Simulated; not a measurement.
# Tuning the hybrid under G0W0: Ge2Sb2Te5 (P-3m1), part 2 of 2

Aim: G0W0 for Ge2Sb2Te5 (P-3m1) as the exact-exchange fraction of the start is raised.

G0W0 on a series of starts, plane waves, PAW. Known limits of the many-body steps: not at the basis limit; model gap, bands may invert with spin-orbit coupling; mesh may overstate the screening; screening runs away on this mesh; no spin-orbit coupling; coarse k mesh.

So far. Step 5 (Start PBE with 35 % screened exact exchange): Against the run with 6×6×2 mesh, 1027 empty bands, screening to 140 eV, PAW set soft_1 files on PBE with 15 % screened exact exchange, the gap moves by +0.06 eV, while the start moved by +0.18 eV.

## Step 6: Start PBE with 50 % screened exact exchange

This step: G0W0 on PBE with a share 0.5 of screened exact exchange (omega 0.2078 1/A), plane waves, PAW; PAW set soft_1.

input.yaml reads:

```yaml
crystal:
  lattice:
    - [4.2940644248, 0.0, 0.0]
    - [-2.1470322124, 3.7187688774, 0.0]
    - [0.0, 0.0, 17.101346]
  atoms:
    - { symbol: Ge, position: [0.33333333, 0.66666667, 0.897105] }
    - { symbol: Ge, position: [0.66666667, 0.33333333, 0.102895] }
    - { symbol: Sb, position: [0.0, 0.0, 0.679932] }
    - { symbol: Sb, position: [0.0, 0.0, 0.320068] }
    - { symbol: Te, position: [0.0, 0.0, 0.0] }
    - { symbol: Te, position: [0.66666667, 0.33333333, 0.798458] }
    - { symbol: Te, position: [0.33333333, 0.66666667, 0.201542] }
    - { symbol: Te, position: [0.33333333, 0.66666667, 0.580108] }
    - { symbol: Te, position: [0.66666667, 0.33333333, 0.419892] }
kpoints:
  mp_grid: { grid: [6, 6, 2] }
hamiltonian:
  xc:
    exchange: pbe
    correlation: pbe
    exx: { coeff: 0.5, omega: 0.2078 }
  pseudopotentials: { kind: paw, paw: { folder: soft_1 } }
scf:
  occupations: { method: fixed }
gw:
  n_empty_bands: 1027
  ecut_chi: 140.0
  qp_bands: [v3, c3]
  qp_kpoints: band_edges
  screening: { model: contour_deformation }
```

Launch:

```sh
> dft run input.yaml --threads 2 --pin off --max-ram 92160MiB --backend cuda --events-out ev --progress --plain --runs-dir out --devices 1 --max-vram 13GiB
```

Numbers of over 12 decimals in the logs are rounded to 6 here.

What it wrote:

```text
GPUs: using 1 of 1 available (devices: 1).
[...]
GPU FFT provider: cuFFT
GPU libraries: cuBLAS 13.8.2, cuFFT 12.4.0, cuSOLVER 12.3.4
Crystal: 9 atoms, lattice volume = 273.085 Å³
Basis set: ecut = 420 eV, 5295 PW (Γ)
Bands: 83, of which v1, the nominal top of the filled ones, is band 69 counted from 1 (68 counted from 0)
Symmetry: 12 space group operations
[...]
k-points: 14 of 72
[...]
1    67      7.2616   -14.9595     0.4626   -14.6192  0.7771     7.3837     7.3840  root
     1    68      8.2727   -13.9769    -0.1828   -14.1274  0.7905     8.2404     8.2404  root
[...]
13    69      7.2705   -14.6223     0.7170   -14.0944  0.7758     7.4590     7.4596  root
    13    70     11.1376    -9.4928    -3.4746   -12.6099  0.7751    10.7827    10.7801  root
    13    71     11.1376    -9.4928    -3.4746   -12.6099  0.7751    10.7827    10.7801  root
    13    72     11.3409    -9.5359    -3.4852   -12.6738  0.7727    10.9962    10.9936  root
[key lines of the parts left out:]
Free energy (F): -56524.484021 eV
Fermi energy:    8.878684 eV
```

The job ended after 7.7 min (1 × NVIDIA H100 80GB HBM3 (shared by 6 runs) with 2 threads of AMD EPYC 7R13 (Zen 3), shared host; peak memory 6.2 GiB; 10 min of CPU time).

This step gave:

* bands summed: 1096
* RPA ε∞ on this mesh (eigenvalues): 22.88, 34.84, 34.84
* plane waves in the screening matrix: 999
* G0W0 gap on the mesh: 0.5221 eV
* k of the valence top: 0, 0, 0
* k of the conduction bottom: 0, 0, 0
* starting gap on the mesh: 0.7265 eV
* least direct G0W0 gap on the computed points: 0.5221 eV

Against the run with 6×6×2 mesh, 1027 empty bands, screening to 140 eV, PAW set soft_1 files on PBE with 35 % screened exact exchange, the gap moves by +0.05 eV, while the start moved by +0.16 eV.

## Step 7: Start PBE with 90 % screened exact exchange

This step: G0W0 on PBE with a share 0.9 of screened exact exchange (omega 0.2078 1/A), plane waves, PAW; PAW set soft_1.

Changes to input.yaml since step 6:

```diff
@@ -21,3 +21,3 @@
     correlation: pbe
-    exx: { coeff: 0.5, omega: 0.2078 }
+    exx: { coeff: 0.9, omega: 0.2078 }
   pseudopotentials: { kind: paw, paw: { folder: soft_1 } }
```

What it wrote:

```text
GPUs: using 1 of 1 available (devices: 1).
[...]
GPU FFT provider: cuFFT
GPU libraries: cuBLAS 13.8.2, cuFFT 12.4.0, cuSOLVER 12.3.4
Crystal: 9 atoms, lattice volume = 273.085 Å³
Basis set: ecut = 420 eV, 5295 PW (Γ)
Bands: 83, of which v1, the nominal top of the filled ones, is band 69 counted from 1 (68 counted from 0)
Symmetry: 12 space group operations
[...]
k-points: 14 of 72
[...]
1    67      6.8262   -15.0545     0.4141   -15.1325  0.8066     7.3156     7.3182  root
     1    68      8.0545   -14.0616    -0.1067   -14.3634  0.8176     8.2493     8.2497  root
[...]
13    69      6.6858   -14.3537     0.5917   -14.4091  0.8058     7.3285     7.3329  root
    13    70     11.4961    -9.0958    -3.3891   -11.9160  0.8055    10.9311    10.9272  root
    13    71     11.4961    -9.0958    -3.3891   -11.9160  0.8055    10.9311    10.9272  root
    13    72     11.6747    -9.1120    -3.3902   -11.9554  0.8040    11.1317    11.1278  root
[key lines of the parts left out:]
Free energy (F): -56577.317203 eV
Fermi energy:    8.541929 eV
```

It took 8.1 min on 1 × NVIDIA H100 80GB HBM3 (shared by 6 runs) with 2 threads; peak memory 6.3 GiB.

Numbers from this step:

```yaml
bands_summed: 1096
rpa_eps_infinity_on_this_mesh_eigenvalues: 14.36, 19.32, 19.32
plane_waves_in_the_screening_matrix: 999
g0w0_gap_on_the_mesh: 0.6952 eV
k_of_the_valence_top: 0, 0, 0
k_of_the_conduction_bottom: 0, 0, 0
starting_gap_on_the_mesh: 1.237 eV
least_direct_g0w0_gap_on_the_computed_points: 0.6952 eV
```

Against the run with 6×6×2 mesh, 1027 empty bands, screening to 140 eV, PAW set soft_1 files on PBE with 50 % screened exact exchange, the gap moves by +0.17 eV, while the start moved by +0.51 eV.

## Step 8: The series

All with 6×6×2 mesh, 1027 empty bands, screening to 140 eV, PAW set soft_1 files. The hybrids mix exact exchange into PBE, at short range alone; the row at zero is PBE. Times are wall times on 1 × NVIDIA H100 80GB HBM3 (shared by 6 runs) with 2 threads of AMD EPYC 7R13 (Zen 3), shared host, good to a factor of about two.

```tsv
exact-exchange fraction	starting gap (eV)	G0W0 gap (eV)	shift (eV)	mean RPA ε∞	time
0	0.27	0.38	+0.10	107.74	4.5 min
0.1	0.35	0.39	+0.05	75.98	6.6 min
0.15	0.39	0.41	+0.02	65.51	6.8 min
0.35	0.57	0.47	−0.10	40.68	8.4 min
0.5	0.73	0.52	−0.20	30.85	7.7 min
0.9	1.24	0.70	−0.54	17.67	8.1 min
```

The parts of the quasiparticle energy at the two band edges (eV; QP = start + Σx + Σc − Vxc):

```tsv
run	edge	start	Σx	Σc	Vxc	Z	QP
PBE	valence top	9.23	-14.28	-0.30	-14.29	0.74	8.94
PBE	conduction bottom	9.51	-9.74	-2.97	-12.52	0.74	9.32
PBE with 90 % screened exact exchange	valence top	8.54	-14.28	-0.11	-14.62	0.82	8.78
PBE with 90 % screened exact exchange	conduction bottom	9.78	-8.92	-2.99	-11.59	0.82	9.47
```

For a hybrid start, Vxc holds its share of exact exchange.

## Step 9: What came out

* PBE: start 0.27 eV, G0W0 0.38 eV
* PBE with 10 % screened exact exchange: start 0.35 eV, G0W0 0.39 eV
* PBE with 15 % screened exact exchange: start 0.39 eV, G0W0 0.41 eV
* PBE with 35 % screened exact exchange: start 0.57 eV, G0W0 0.47 eV
* PBE with 50 % screened exact exchange: start 0.73 eV, G0W0 0.52 eV
* PBE with 90 % screened exact exchange: start 1.24 eV, G0W0 0.70 eV
* known limits: not at the basis limit; model gap, bands may invert with spin-orbit coupling; mesh may overstate the screening; screening runs away on this mesh; no spin-orbit coupling; coarse k mesh

What this shows: From 0 to 0.9 the starting gap changes by +0.96 eV and the G0W0 gap by +0.32 eV, while the mean ε∞ goes from 107.74 to 17.67. At 0.15 the correction is only +0.02 eV: that start nearly reproduces itself. Bands and cutoff are finite, so the gap is not at the basis limit. The miss can reach some tenths of an eV and take either sign; the mesh is an error of its own. The 6×6×2 mesh is coarse for this cell (its supercell is 26 Å along the shortest edge). The RPA ε∞ on it, from the PBE start, is 55.05 and 134.09; such meshes misread the long-range screening, most where the gap is narrow. With atoms this heavy and so narrow a gap, spin-orbit coupling can invert the bands. These scalar-relativistic gaps are then model values, not to be set against experiment, and a spin-orbit change taken from DFT can't simply be added. For the PBE with 10 % screened exact exchange, PBE with 15 % screened exact exchange, PBE with 35 % screened exact exchange and PBE with 50 % screened exact exchange start: The RPA ε∞ on this mesh reaches over 25; with a narrow direct gap a coarse mesh can overstate it, and the correction is then too small. For the PBE start: On this mesh the RPA ε∞ passes 90, more than nearly any semiconductor shows; a coarse mesh does this where one point with a narrow direct gap carries much weight. The screening is then too strong, and the G0W0 gap should not be taken as the material's. The program marks a band-edge row as in doubt, so the gap is less sure than its digits.

[Paths, hosts, dates, memory and timing lines, banners, echoed tables and standing remarks are left out of the program output.]

[Logs are printed without paths, hosts, clocks, repeated set-up lines and the standing remarks that a program may print on its own settings, such as how far it seeks lower states.]

[Runs of the session that timed out or met a known fault of the program may be left out.]

[Cells called generated may have been cut or substituted from an entry of the Crystallography Open Database or the Materials Project.]

[Hosts, paths, dates, database ids (printed as entryN), source tags and the programs' standing remarks are cut or masked in the printed files.]
